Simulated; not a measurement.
## SnO2 (P4_2/mnm):V_O, thermodynamic levels from a 24-atom cell

Wanted: the transition levels of a vacancy in SnO2 (P4_2/mnm), from a cell of 24 host atoms with 1 O taken out.

Program: an electronic-structure code. Level of theory: place-levels on PBEsol runs: charge-transition levels and formation energies with image-charge correction and potential alignment at the atomic sites; PAW set soft_1. Results are calculated unless marked as measured.

The experiments to compare with:

“Study on the Photocatalytic Properties of Flower-Shaped SnO2” (2022, pmc:9565917) quotes from earlier work for SnO2, rutile (bulk crystal): band gap (experimental gap quoted from earlier work) 3.6 eV [literature value quoted in passing in the paper's theory part; sample, method and …].

This is a report of a sequence of runs, with most program output left out.

### Step 1. The starting structure

The cell holds 23 atoms: 8 Sn and 15 O. Its edges and angles: a = 6.743 Å, b = 6.743 Å, c = 6.424 Å, α = 90.0°, β = 90.0°, γ = 90.0°. It derives from SnO2 (space group P4_2/mnm). Nearest the centre at fractional (0.194, 0.500, 0.500): Sn16 at 2.07 Å, Sn13 at 2.07 Å, Sn1 at 2.07 Å, O22 at 2.61 Å, O8 at 2.92 Å, O20 at 2.92 Å, O18 at 2.92 Å, O6 at 2.92 Å.

Coordinates:

```xyz
23
Lattice="4.7678 4.7678 0.0000 -4.7678 4.7678 0.0000 0.0000 0.0000 6.4238" Properties=species:S:1:pos:R:3 pbc="T T T"
Sn   -2.3839    2.3839    1.6060
Sn    2.3839    2.3839    1.6060
Sn    0.0000    0.0000    0.0000
Sn    0.0000    4.7678    0.0000
O    -3.8442    3.8442    1.6060
O     0.9237    3.8442    1.6060
O    -0.9237    0.9237    1.6060
O    -0.9237    5.6915    1.6060
O     1.4602    1.4602    0.0000
O     1.4602    6.2281    0.0000
O    -1.4602    3.3076    0.0000
O     3.3076    3.3076    0.0000
Sn   -2.3839    2.3839    4.8179
Sn    2.3839    2.3839    4.8179
Sn    0.0000    0.0000    3.2119
Sn    0.0000    4.7678    3.2119
O    -3.8442    3.8442    4.8179
O     0.9237    3.8442    4.8179
O    -0.9237    0.9237    4.8179
O    -0.9237    5.6915    4.8179
O     1.4602    1.4602    3.2119
O     1.4602    6.2281    3.2119
O     3.3076    3.3076    3.2119
```

Known beforehand: the electronic dielectric constant, (4.60, 4.60, 4.91), and the static one, (13.48, 13.48, 10.42), from a response run on this crystal (DFPT, PBEsol) at that run's own cell.

The cell's shortest repeat is 6.4 Å.

### Step 2. The runs of each charge state

A transition level is the Fermi level at which two charge states cost the same, so each charge needs its own total energy, at its own relaxed structure.

Random displacements of about 0.03 Å break the site symmetry at the start, so that the relaxation can reach a distorted minimum if there is one. Forces are taken at one point at (¼, ¼, ¼). The cell holds 1 electron more than the neutral one, with a uniform background that keeps it neutral on the whole. The electron count is odd, so at least one spin is unpaired; this run locks the moment at 1 μB.

The sampling was tested on the host first: at the k-points planned (1x1x1 shifted 0.25 0.25 0.25) its energy lies -0.002 eV an atom from the dense-mesh value, under the bound of 0.02 eV set for this test; that bounds the host's error, not the defect's.

One of the inputs; charge, spin and start change from state to state.

Input file qm1_M1.relax/input.yaml:

```yaml
crystal:
  lattice:
    - [4.76781196, 4.76781196, 0.0]
    - [-4.76781196, 4.76781196, 0.0]
    - [0.0, 0.0, 3.21190258]
  atoms:
    - { symbol: Sn, position: [0.0, 0.5, 0.5] }
    - { symbol: Sn, position: [0.5, 0.0, 0.5] }
    - { symbol: Sn, position: [0.0, 0.0, 0.0] }
    - { symbol: Sn, position: [0.5, 0.5, 0.0] }
    - { symbol: O, position: [0.0, 0.80627215, 0.5] }
    - { symbol: O, position: [0.5, 0.30627215, 0.5] }
    - { symbol: O, position: [0.0, 0.19372785, 0.5] }
    - { symbol: O, position: [0.5, 0.69372785, 0.5] }
    - { symbol: O, position: [0.30627215, 0.0, 0.0] }
    - { symbol: O, position: [0.80627215, 0.5, 0.0] }
    - { symbol: O, position: [0.19372785, 0.5, 0.0] }
    - { symbol: O, position: [0.69372785, 0.0, 0.0] }
  supercell: [1, 1, 2]
  defects: [{ vacancy: 22 }]
total_charge: -1
basis:
  ecutwfc: 420
  xc_grid: 2
hamiltonian:
  xc: pbesol
  pseudopotentials: { kind: paw, paw: { folder: soft_1 }, xc_functional: pbe }
kpoints:
  mp_grid: { grid: [1, 1, 1], shift: [0.25, 0.25, 0.25] }
magnetization:
  spin_polarized: true
  initial_magnetization: 1
  spin_locking: { lock_magnetization: hard }
scf:
  occupations: { method: fixed }
  max_iter: 60
output:
  forces: true
  charged_corrections: { epsilon: [4.6, 4.6, 4.91], static_epsilon: [13.48, 13.48, 10.42] }
relax:
  f_tol: 0.02
  max_steps: 80
  random_displacement: { amplitude: 0.03, seed: 6157 }
checkpoint:
  write: "../qm1_M1.relax.run"
  compress: false
  write_wavefunctions: true
  write_every: 100000
```

Started as:

```console
dft run input.yaml --threads 4 --pin off --max-ram 15073MiB --backend cpu --events-out ev --progress --plain --runs-dir out
```

Defect states can disperse in a cell of this size, so the energy is taken again at a 2×2×2 shifted mesh, on the relaxed structure.

The run of this state that the levels use, under PBEsol:

Input file qm1_M1.point/input.yaml:

```yaml
crystal:
  checkpoint: "../qm1_M1.relax.run"
  host: checkpoint
total_charge: -1
basis:
  ecutwfc: 420
  xc_grid: 2
hamiltonian:
  xc: pbesol
  pseudopotentials: { kind: paw, paw: { folder: soft_1 }, xc_functional: pbe }
kpoints:
  mp_grid: { grid: [2, 2, 2], shift: [0.5, 0.5, 0.5] }
magnetization:
  spin_polarized: true
  initial_magnetization: 1
  spin_locking: { lock_magnetization: hard }
scf:
  occupations: { method: fermi_dirac, width: 0.01 }
  max_iter: 60
output:
  forces: true
  eigenvalues: true
  charged_corrections:
    epsilon: [4.6, 4.6, 4.91]
    static_epsilon: [13.48, 13.48, 10.42]
    defect_position: [0.193728, 0.5, 0.5]
  eigenstates: { localisation: true }
  populations: true
  efg: {}
  band_densities: [{ bands: [v1, v1] }, { bands: [c1, c1] }]
  write_density: true
  write_potential: true
  volumetric_format: npy
  elf: true
checkpoint:
  read: "../qm1_M1.relax.run"
  write: "../qm1_M1.point.run"
  compress: false
  write_wavefunctions: false
  write_every: 100000
```

Relaxations under PBEsol at one point at (¼, ¼, ¼); times on 4 threads of Arm Neoverse V1, shared host:

```csv
charge,moment (μB),occupations,outcome,steps,largest displacement against the far atoms (Å),time
−1,1,fixed,converged,9,0.22,27 s
0,0,fixed,converged,6,0.06,9.9 s
+1,1,fixed,converged,7,0.11,20 s
```

Single points under PBEsol at a 2×2×2 shifted mesh; times on 4 threads of Arm Neoverse V1, shared host:

```
charge  moment (μB)  occupations    outcome   time
    −1            1  fermi-dirac  converged   26 s
     0            0  fermi-dirac  converged  8.1 s
    +1            1  fermi-dirac  converged   20 s
```

Distances (Å) from the ideal centre to the nearest atoms after relaxation with PBEsol:

```
charge  moment (μB)       1.       2.       3.      4.      5.      6.
    −1            1  Sn 1.86  Sn 1.94  Sn 2.15  O 2.73  O 2.89  O 2.89
     0            0  Sn 2.02  Sn 2.02  Sn 2.05  O 2.65  O 2.88  O 2.89
    +1            1  Sn 2.12  Sn 2.16  Sn 2.17  O 2.54  O 2.83  O 2.86
```

### Step 3. Placing the levels, PBEsol, a 2×2×2 shifted mesh

A charged cell interacts with its images and the background, and its potential has another zero than the host's. place-levels removes the first by a point-charge model, screened by the static dielectric constant since the ions have relaxed around the charge, and the second by comparing potentials at atoms far from the defect.

The host is a run of the defect-free crystal in the same cutoffs, grids and k-points, so that basis and sampling errors cancel in part in the differences. Its band edges come from a run of the primitive cell that searches the zone for them. Chemical potentials are energies per atom of O (O2 molecule), run with the same functional and cutoff.

Input file levels.point.yaml:

```yaml
host:
  run: host.point.run
  levels_from: { run: edges.point.run }
states: [qm1_M1.point.run, q0.point.run, qp1_M1.point.run]
geometry_from:
  qm1_M1.point.run: qm1_M1.relax.run
  q0.point.run: q0.relax.run
  qp1_M1.point.run: qp1_M1.relax.run
  host.point.run: host.relax.run
chemical_potentials:
  O:
    energy: -558.291301
    dataset: <sha256 of the dataset>
epsilon: [4.6, 4.6, 4.91]
static_epsilon: [13.48, 13.48, 10.42]
vertical:
  - { from: qm1_M1.point.run, to: qm1_M1.point_neutral.run }
  - { from: qp1_M1.point.run, to: qp1_M1.point_neutral.run }
```

Started as:

```console
dft place-levels levels.point.yaml -- --threads 4 --pin off --max-ram 15073MiB
```

It took 0.27 s on 4 threads of Arm Neoverse V1, shared host.

Under PBEsol the gap is 0.93 eV, (+1/0) 1.07 (outside the gap), (0/−1) 1.08 (outside the gap) (with band filling) eV.

Levels between the charges placed, in eV above the valence top:

```
        gap (eV)  (+1/0)  (0/−1)
PBEsol      0.93    1.07    1.08
```

Corrections by state:

| charge | moment (μB) | image terms and alignment (eV) | band filling (eV) | ε used | over the lowest of its charge, as the program ranks them, band filling apart (eV) |
| --- | --- | --- | --- | --- | --- |
| +1 | 1.0 | -0.008 | - | principal values (10.42, 13.48, 13.48) | 0.000 |
| 0 | 0.0 | 0.000 | - | - | 0.000 |
| −1 | 1.0 | 0.381 | -1.840 | principal values (10.42, 13.48, 13.48) | 0.000 |

The charged structures listed were also run neutral, and place-levels reads from each pair, by the potential or the spins, how wide the charge is by which they differ; that can be the carrier of either run.

| charge | rms radius (Å) | spread where it is widest against the cell (Å) | wide from (Å) | reading |
| --- | --- | --- | --- | --- |
| +1 | 2.6 | 1.61 | 1.11 | wide |
| −1 | 2.9 | 2.07 | 1.17 | wide |

The neutral runs of these pairs need not share the spin of the lowest neutral state, and very wide values only mean spread over the cell.

From the program's caveats on the states, each cut to its opening words:

- charge +1 (1 μB): it parts from the run at its places by a charge that spreads by about 1.6 Å along one vector (1.1 Å or more is wide), by its potential at epsilon [4.6, 4.6, [...]
- charge +1 (1 μB): its alignment with the host at atomic sites is doubtful: the mean over the far sites moves by -0.0910 eV from their farther parts to their nearer, more than [...]
- charge +1 (1 μB): the far atoms show a dipole or second moment of the defect's charge, for which the correction takes or leaves out 0.13 eV: further moments aren't read, and the [...]
- charge +1 (1 μB): its displacements don't fall off away from the defect: farther atoms stand 0.019 Å off the host's places
- charge 0: its displacements don't fall off away from the defect: farther atoms stand 0.033 Å off the host's places
- charge −1 (1 μB): it parts from the run at its places by a charge that spreads by about 2.1 Å along one vector (1.2 Å or more is wide), by its potential at epsilon [4.6, 4.6, [...]
- charge −1 (1 μB): a band-filling correction moves a carrier to the host's band edge, which changes its energy by -1.840 eV
- charge −1 (1 μB): its displacements don't fall off away from the defect: farther atoms stand 0.012 Å off the host's places

The host's formation energy from the elements is -1.739 eV per atom; it sets how far the chemical potentials can move.

Formation energies (eV), O-rich (Δμ(O) = 0.00 eV, Δμ(Sn) = -5.22 eV):

```
charge  Fermi level at the valence top  at the conduction bottom
    +1                            3.03                      3.97
     0                            4.10                      4.10
    −1                            5.19                      4.25
```

Formation energies (eV), Sn-rich (Δμ(Sn) = 0.00 eV, Δμ(O) = -2.61 eV):

| charge | Fermi level at the valence top | at the conduction bottom |
| --- | --- | --- |
| +1 | 0.42 | 1.36 |
| 0 | 1.50 | 1.50 |
| −1 | 2.58 | 1.64 |

### Step 4. Effect of the sampling

The relaxations' own energies give the levels at their sampling, for comparison.

Input file levels.relax_mesh.yaml:

```yaml
host:
  run: host.relax.run
  levels_from: { run: edges.relax.run }
states: [qm1_M1.relax.run, q0.relax.run, qp1_M1.relax.run]
chemical_potentials:
  O:
    energy: -558.291301
    dataset: <sha256 of the dataset>
```

Started as:

```console
dft place-levels levels.relax_mesh.yaml -- --threads 4 --pin off --max-ram 15073MiB
```

Elapsed: 0.11 s, on 4 threads.

Levels between neighbouring charges, in eV above the valence top:

|  | gap (eV) | (+1/0) | (0/−1) |
| --- | --- | --- | --- |
| one point at (¼, ¼, ¼) | 0.93 | 1.07 | 1.08 |
| a 2×2×2 shifted mesh | 0.93 | 1.07 | 1.08 |

Going from one point at (¼, ¼, ¼) to a 2×2×2 shifted mesh moves the levels that carry no band-filling term by up to 0.00 eV and formation energies against the elements by up to 0.00 eV; band-filling terms, which differ between samplings, are in these energies.

### Step 5. place-levels, PBEsol, k-mesh 1x1x1 Gamma

The energy is taken again at the zone centre alone, on the same structure.

Input file qm1_M1.s0/input.yaml:

```yaml
crystal:
  checkpoint: "../qm1_M1.relax.run"
  host: checkpoint
total_charge: -1
basis:
  ecutwfc: 420
  xc_grid: 2
hamiltonian:
  xc: pbesol
  pseudopotentials: { kind: paw, paw: { folder: soft_1 }, xc_functional: pbe }
kpoints:
  mp_grid: { grid: [1, 1, 1] }
magnetization:
  spin_polarized: true
  initial_magnetization: 1
  spin_locking: { lock_magnetization: hard }
scf:
  occupations: { method: fermi_dirac, width: 0.01 }
  max_iter: 60
output:
  forces: true
  eigenvalues: true
  charged_corrections:
    epsilon: [4.6, 4.6, 4.91]
    static_epsilon: [13.48, 13.48, 10.42]
    defect_position: [0.193728, 0.5, 0.5]
checkpoint:
  read: "../qm1_M1.relax.run"
  write: "../qm1_M1.s0.run"
  compress: false
  write_wavefunctions: false
  write_every: 100000
```

The job ended after 3.6 s (4 threads; peak memory 0.5 GiB; 13 s of CPU time).

Input file levels.s0.yaml:

```yaml
host:
  run: host.s0.run
  levels_from: { run: edges.s0.run }
states: [qm1_M1.s0.run, q0.s0.run, qp1_M1.s0.run]
geometry_from:
  qm1_M1.s0.run: qm1_M1.relax.run
  q0.s0.run: q0.relax.run
  qp1_M1.s0.run: qp1_M1.relax.run
  host.s0.run: host.relax.run
chemical_potentials:
  O:
    energy: -558.291301
    dataset: <sha256 of the dataset>
```

Started as:

```console
dft place-levels levels.s0.yaml -- --threads 4 --pin off --max-ram 15073MiB
```

Run time: 0.17 s. Hardware: 4 threads.

Under PBEsol the gap is 0.93 eV, (+1/0) 0.05, (0/−1) 1.47 (outside the gap) (with band filling) eV.

### Step 6. place-levels, PBEsol, k-mesh 1x1x1 quarter point

The energy is taken again at one point at (¼, ¼, ¼), on the same structure.

qm1_M1.s1/input.yaml, as its differences from qm1_M1.s0/input.yaml of step 5:

```diff
@@ -11,3 +11,3 @@
 kpoints:
-  mp_grid: { grid: [1, 1, 1] }
+  mp_grid: { grid: [1, 1, 1], shift: [0.25, 0.25, 0.25] }
 magnetization:
@@ -17,3 +17,3 @@
 scf:
-  occupations: { method: fermi_dirac, width: 0.01 }
+  occupations: { method: fixed }
   max_iter: 60
@@ -28,3 +28,3 @@
   read: "../qm1_M1.relax.run"
-  write: "../qm1_M1.s0.run"
+  write: "../qm1_M1.s1.run"
   compress: false
```

It took 2.4 s on 4 threads; peak memory 0.61 GiB.

Input file levels.s1.yaml:

```yaml
host:
  run: host.s1.run
  levels_from: { run: edges.s1.run }
states: [qm1_M1.s1.run, q0.s1.run, qp1_M1.s1.run]
geometry_from:
  qm1_M1.s1.run: qm1_M1.relax.run
  q0.s1.run: q0.relax.run
  qp1_M1.s1.run: qp1_M1.relax.run
  host.s1.run: host.relax.run
chemical_potentials:
  O:
    energy: -558.291301
    dataset: <sha256 of the dataset>
```

Started as:

```console
dft place-levels levels.s1.yaml -- --threads 4 --pin off --max-ram 15073MiB
```

It took 0.18 s on 4 threads.

Under PBEsol the gap is 0.93 eV, (+1/0) 1.07 (outside the gap), (0/−1) 1.08 (outside the gap) (with band filling) eV; the stage before (PBEsol, at other k-points) gave a gap of 0.93 eV and levels within 1.02 eV of these.

[end of part 1 of 2]

[Logs are printed without paths, hosts, clocks, repeated set-up lines and the standing remarks that a program may print on its own settings, such as how far it seeks lower states.]

[Hosts, paths, dates, database ids (printed as entryN), source tags and the programs' standing remarks are cut or masked in the printed files.]

[Where a table of states has a column of steps, it counts the stored structures, which are thinned; the runs took as many ionic steps or more.]

[A defect's name tells the site on which it was built; relaxed atoms can leave that site.]

[For some hosts the program warned that the k-mesh of the response run may be too coarse for force constants and the static dielectric constant; such warnings are not shown here.]
